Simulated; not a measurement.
# V_N-V_Al (+1) in a 54-atom cell of AlN (F-43m), part 2 of 2

Aim: the structure, spin and electronic states of V_N-V_Al in AlN (F-43m) with charge +1. The model is a cell of 54 host atoms with 1 N and 1 Al taken out.

Plane-wave PAW DFT, r2SCAN; relaxation and single points of a defect supercell at fixed charge in a uniform background.

So far: Set-up; Relaxing the atoms, r2SCAN.

**3. Levels and charges at this geometry**

Level of this step: plane-wave PAW DFT, r2SCAN; single point of a charged defect supercell on the structure relaxed with r2SCAN; PAW set soft_1.

The relaxed structure is kept and the sampling changed to a 2×2×2 shifted mesh. This run also reports how far each state near the gap is spread, and the spin density at the nuclei.

The sampling is now a 2×2×2 shifted mesh.

The input, qp1_M1.point/input.yaml:

```yaml
crystal:
  checkpoint: "../qp1_M1.relax.run"
  host: checkpoint
total_charge: 1
basis:
  ecutwfc: 500
  xc_grid: 2
hamiltonian:
  xc: r2scan
  pseudopotentials: { kind: paw, paw: { folder: soft_1 } }
kpoints:
  mp_grid: { grid: [2, 2, 2], shift: [0.5, 0.5, 0.5] }
magnetization:
  spin_polarized: true
  initial_magnetization: 1
  spin_locking: { lock_magnetization: hard }
scf:
  occupations: { method: fermi_dirac, width: 0.01 }
  max_iter: 80
output:
  forces: true
  eigenvalues: true
  charged_corrections:
    epsilon: 4.64
    static_epsilon: 8.51
    defect_position: [0.375, 0.375, 0.541667]
  eigenstates: { localisation: true }
  populations: true
  efg: {}
checkpoint:
  read: "../qp1_M1.relax.run"
  write: "../qp1_M1.point.run"
  compress: false
  write_wavefunctions: false
  write_every: 100000
```

Started as:

```console
> dft run input.yaml --threads 4 --pin off --max-ram 7536MiB --backend cpu --events-out ev --progress --plain --runs-dir out
```

Numbers of over 12 decimals in the logs are rounded to 6 here.

Log:

```text
[...]
crystal.checkpoint: the structure is that of <dir>, a `relax` run, at its step 5: its result, under r2scan at a charge of 1 e; 52 atoms read, 0 with a starting moment; crystal.structure_sha256 for this input is
[...]
Crystal: 52 atoms, lattice volume = 563.102 Å³
Basis set: ecut = 500 eV, 14331 PW (Γ), exchange–correlation on 144×144×144 points (8 copies of the dense FFT grid, shifted against one another)
Bands: 156, of which v1, the nominal top of the filled ones, is band 104 counted from 1 (103 counted from 0)
Symmetry: 1 space group operations
[...]
k-points: 4 of 8 (time reversal used)
[...]
Stability of the state it starts from, as read at its close in the collinear treatment: not read, because the mixer in use, unlike msr1, does not test its closes by its own steps (another_mixer); its run was given moments
Starting moments: Σ|m| = 1 μB on 52 of 52 sites; this step starts from the density that it was given
[...]
SCF iter  13: F=-24139.109627 eV  HF=-24139.109627 eV  |F-HF|=1.10e-8  |Δ(HF+E_count)|=   1.32e-8  Δρ=1.65e-6 (↑1.00e-6 ↓1.65e-6)  dr2=3.94e-8  dr2_τ=3.04e-10  dr2_m=1.64e-9  M=1.000 μB ∫|m|=2.854 μB  ethr=4.59e-11  ⟨swp⟩=5.0  Hψ=3413  notcnv=0
SCF 1 converged in 13 iterations: F = -24139.109627 eV  dr2 = 3.94e-8
[...]
this state was not tested for a lower state beside it, because the mixer in use, unlike msr1, does not test its closes by its own steps (another_mixer; see scf.mixing.algorithm and scf.lower_state_search)
SCF converged after 13 iterations
Magnetization: 1.0000 μB (104.0000 up, 103.0000 down)
Absolute magnetization: 2.8599 μB (∫|ρ↑−ρ↓|, with the PAW one-centre terms)
[...]
Per-site moments (μB) at R_I (Å): [(2.9858794976943695e-5, 0.778759), (-0.00155352, 0.773222), (-0.00153958, 0.773222), [... 49 left out ...]
Free energy (F): -24139.109627 eV
[...]
Internal energy: -24139.109626 eV  (E = F + TS)
E sigma→0 (E₀):  -24139.109627 eV
Entropy (-TS):   -0.000001 eV (-0.000 meV/atom)
Fermi energy:    7.644761 (↑ 7.493029, ↓ 7.644761) eV
[...]
--- Forces (eV/Å), atoms counted from 1 ---
  atom   1  Al     0.02882627     0.02925206     0.06092434
  atom   2  N     -0.02115849    -0.02479613    -0.10118593
  [... 7 atoms left out ...]
  atom  10  N     -0.00158217    -0.01594927    -0.00231417
  [... 1 atom left out ...]
  atom  12  N     -0.08844463     0.05404247     0.00230529
  [... 9 atoms left out ...]
  atom  22  N     -0.02396218    -0.00576066    -0.00081479
  [... 1 atom left out ...]
  atom  24  N      0.06263853    -0.10154797     0.01449812
  [... 2 atoms left out ...]
  atom  27  Al    -0.09883612    -0.09763577    -0.10148275
  atom  28  N     -0.09886187    -0.10642640    -0.13400302
  [... 2 atoms left out ...]
  atom  31  Al     0.16706780    -0.09675748     0.14121769
  [... 6 atoms left out ...]
  atom  38  N     -0.00544736    -0.06874893    -0.01120026
  [... 4 atoms left out ...]
  atom  43  Al    -0.09484666     0.17172663     0.13585275
  atom  44  N     -0.02956251    -0.08513804    -0.07162949
  [... 8 atoms left out ...]
  max |Σ_I F_I| component: 1.35e-2 eV/Å
--- PAW observables at the nuclei: V_zz in 10²¹ V/m², potentials from the cell's mean, atoms counted from 1 ---
  [... 18 lines on atoms farther from the defect left out ...]
  atom  10  N  V_zz =    +1.153393   η = 0.3096   by run symmetry: allowed
            electrostatic potential = -515.717215 V   contact ρ = 1411.166889 e/Å³   contact ρ_s (e/Å³): all electrons -0.093855, valence -0.114541
  [... 2 lines on atoms farther from the defect left out ...]
  atom  12  N  V_zz =    +5.904089   η = 0.0231   by run symmetry: allowed
[...]
atom  22  N  V_zz =    +1.160698   η = 0.2954   by run symmetry: allowed
[...]
atom  24  N  V_zz =    +6.231211   η = 0.0221   by run symmetry: allowed
[...]
atom  27  Al V_zz =    +7.152694   η = 0.0259   by run symmetry: allowed
[...]
atom  28  N  V_zz =    +7.308709   η = 0.0261   by run symmetry: allowed
[...]
atom  31  Al V_zz =    +7.039688   η = 0.0583   by run symmetry: allowed
[...]
atom  38  N  V_zz =    +1.169155   η = 0.3347   by run symmetry: allowed
[...]
atom  43  Al V_zz =    +7.060451   η = 0.0627   by run symmetry: allowed
[...]
atom  44  N  V_zz =    +1.172321   η = 0.2718   by run symmetry: allowed
[...]
--- Charged-cell corrections in eV (Makov–Payne, q = +1.000 e, ε = 4.640 of the electrons, 8.510 with the ions) ---
[...]
E_corr1          = +0.542727  (monopole, q²α_M/2εL)
  F Makov-Payne    = n/a  (the rows are of the electrons' constant alone; dft place-levels tells what screens the charge)
[...]
--- Band table (eV; the first three rows and the last of 8) ---
[...]
[... further k-points left out ...]
--- Löwdin populations: 52 sites ---
  site symbol       q [e]    m [muB]
     0     Al      1.8727     0.0002
     1      N      6.0429    -0.0017
  [... 7 atoms left out ...]
     9      N      6.0348    -0.0199
  [... 1 atom left out ...]
    11      N      5.8709     0.5310
  [... 9 atoms left out ...]
    21      N      6.0348    -0.0197
  [... 1 atom left out ...]
    23      N      5.8595     0.5588
  [... 2 atoms left out ...]
    26     Al      1.9500    -0.1886
    27      N      5.8235     0.6449
  [... 2 atoms left out ...]
    30     Al      1.9548    -0.1958
  [... 6 atoms left out ...]
    37      N      6.0345    -0.0190
  [... 4 atoms left out ...]
    42     Al      1.9538    -0.1946
    43      N      6.0353    -0.0202
  [... 8 atoms left out ...]
  spilling = 0.008095 (of n_electrons = 207.000000)
```

Run time: 3.2 min. Hardware: 4 threads of Arm Neoverse N1, shared host; peak memory 2.8 GiB; 12 min of CPU time.

Under r2SCAN at a 2×2×2 shifted mesh the largest force component on this structure is 0.17 eV/Å, so it isn't at rest in these settings.

States next to the filling edge at the first k-point, on the run's own zero (eigenstates.tsv). The participation number counts the atoms that a state is spread over, of 52; bands count from 0.

| spin | band | energy (eV) | occupation | participation | largest share on | share |
| --- | --- | --- | --- | --- | --- | --- |
| down | 97 | 5.888 | 1.00 | 29.5 | N28 | 0.09 |
| down | 98 | 5.992 | 1.00 | 21.9 | N34 | 0.08 |
| down | 99 | 6.086 | 1.00 | 27.4 | N50 | 0.06 |
| down | 100 | 6.134 | 1.00 | 20.7 | N28 | 0.09 |
| down | 101 | 6.590 | 1.00 | 7.8 | N12 | 0.22 |
| down | 102 | 6.946 | 1.00 | 11.5 | Al31 | 0.15 |
| down | 103 | 8.021 | 0.00 | 3.3 | N28 | 0.53 |
| down | 104 | 8.104 | 0.00 | 3.7 | N24 | 0.40 |
| down | 105 | 10.861 | 0.00 | 13.4 | Al27 | 0.18 |
| down | 106 | 11.191 | 0.00 | 14.2 | Al31 | 0.15 |
| down | 107 | 11.346 | 0.00 | 42.7 | Al9 | 0.04 |
| up | 98 | 5.843 | 1.00 | 32.8 | N50 | 0.05 |
| up | 99 | 5.873 | 1.00 | 25.7 | N28 | 0.07 |
| up | 100 | 6.047 | 1.00 | 25.8 | N48 | 0.07 |
| up | 101 | 6.065 | 1.00 | 27.1 | N50 | 0.06 |
| up | 102 | 6.179 | 1.00 | 7.9 | N28 | 0.28 |
| up | 103 | 6.515 | 1.00 | 5.3 | N12 | 0.30 |
| up | 104 | 8.456 | 0.00 | 8.0 | Al31 | 0.20 |
| up | 105 | 11.196 | 0.00 | 23.3 | Al27 | 0.11 |
| up | 106 | 11.333 | 0.00 | 43.1 | Al21 | 0.04 |
| up | 107 | 11.402 | 0.00 | 38.8 | Al43 | 0.06 |
| up | 108 | 11.645 | 0.00 | 40.5 | Al27 | 0.07 |

Under r2SCAN at the first k-point of a 2×2×2 shifted mesh, the highest filled state is spin down, spread over 12 of 52 atoms, and the lowest empty one, 1.08 eV above it, is spin down, spread over 3 of 52 atoms.

Valence electrons by atom (Löwdin), nearest atoms first, with the excess over far atoms of the same element, which can also hold differences between inequivalent host sites (the log counts sites from 0):

| atom | distance from the centre (Å) | electrons | excess |
| --- | --- | --- | --- |
| Al43 | 2.52 | 1.954 | 0.081 |
| Al31 | 2.52 | 1.955 | 0.082 |
| Al27 | 2.52 | 1.950 | 0.077 |
| N12 | 2.56 | 5.871 | -0.167 |
| N24 | 2.57 | 5.860 | -0.179 |
| N28 | 2.60 | 5.824 | -0.215 |
| N38 | 3.22 | 6.034 | -0.004 |
| N22 | 3.22 | 6.035 | -0.003 |

The largest moments in the atoms' spheres: N28 0.43, N24 0.37, N12 0.36, N34 0.06, N46 0.06, N52 0.05 μB.

From the caveats of place-levels on the r2SCAN run of this state at a 2×2×2 shifted mesh, each cut to its opening words:

- charge +1 (1 μB): the far atoms show a dipole or second moment of the defect's charge, for which the correction takes or leaves out 0.447 eV: further moments aren't read, and [...]
- charge +1 (1 μB): flagged: stability check not made

**4. Summary of results**

```json
{
  "charge": "+1",
  "total moment": "1.00 μB, locked in the input",
  "energy gained in the first finished relaxation of this state as set up": "2.54 eV, from the randomly displaced start",
  "largest displacement from the ideal sites": "0.23 Å",
  "atoms nearest to the centre": "Al 2.52, Al 2.52, Al 2.52, N 2.56, N 2.57, N 2.60 Å",
  "correction by place-levels, image charge and alignment (r2SCAN)": "-0.24 eV",
  "highest filled state at the first k-point": "spin down, spread over 12 of 52 atoms",
  "lowest empty state at the first k-point": "1.08 eV above it, spin down, spread over 3 of 52 atoms",
  "largest moment in an atom's sphere": "0.43 μB on N28"
}
```

In words: At charge +1 the cell relaxes by 2.54 eV from its start (a figure that depends in part on that start) in its first finished relaxation; after the last one (r2SCAN) atoms stand up to 0.23 Å from the ideal sites; at the first k-point the highest filled state is spread over 12 of 52 atoms and the lowest empty one lies 1.08 eV above it. place-levels (r2SCAN) holds charge +1 at 1 μB, and puts (+2/+1) at 0.70 eV and (+1/0) at 1.40 eV above the valence top, with a gap of 3.92 eV. The energy fell by 2.540 eV from the randomly displaced start; against the sites as typed, N28 ends farthest off, by 0.23 Å, once the mean shift is taken out. Against a neutral run at the same places, place-levels reads the difference in charge as narrow (1.13 Å where it is widest against the cell, wide from 1.31 Å); the carrier so read can be that of either run. Limits: r2SCAN makes the gap too small and tends to spread out bound carriers; force components of up to 0.17 eV/Å remain in a run at the final settings.

[Logs are printed without paths, hosts, clocks, repeated set-up lines and the standing remarks that a program may print on its own settings, such as how far it seeks lower states.]

[Hosts, paths, dates, database ids (printed as entryN), source tags and the programs' standing remarks are cut or masked in the printed files.]

[A defect's name tells the site on which it was built; relaxed atoms can leave that site.]

[For some hosts the program warned that the k-mesh of the response run may be too coarse for force constants and the static dielectric constant; such warnings are not shown here.]
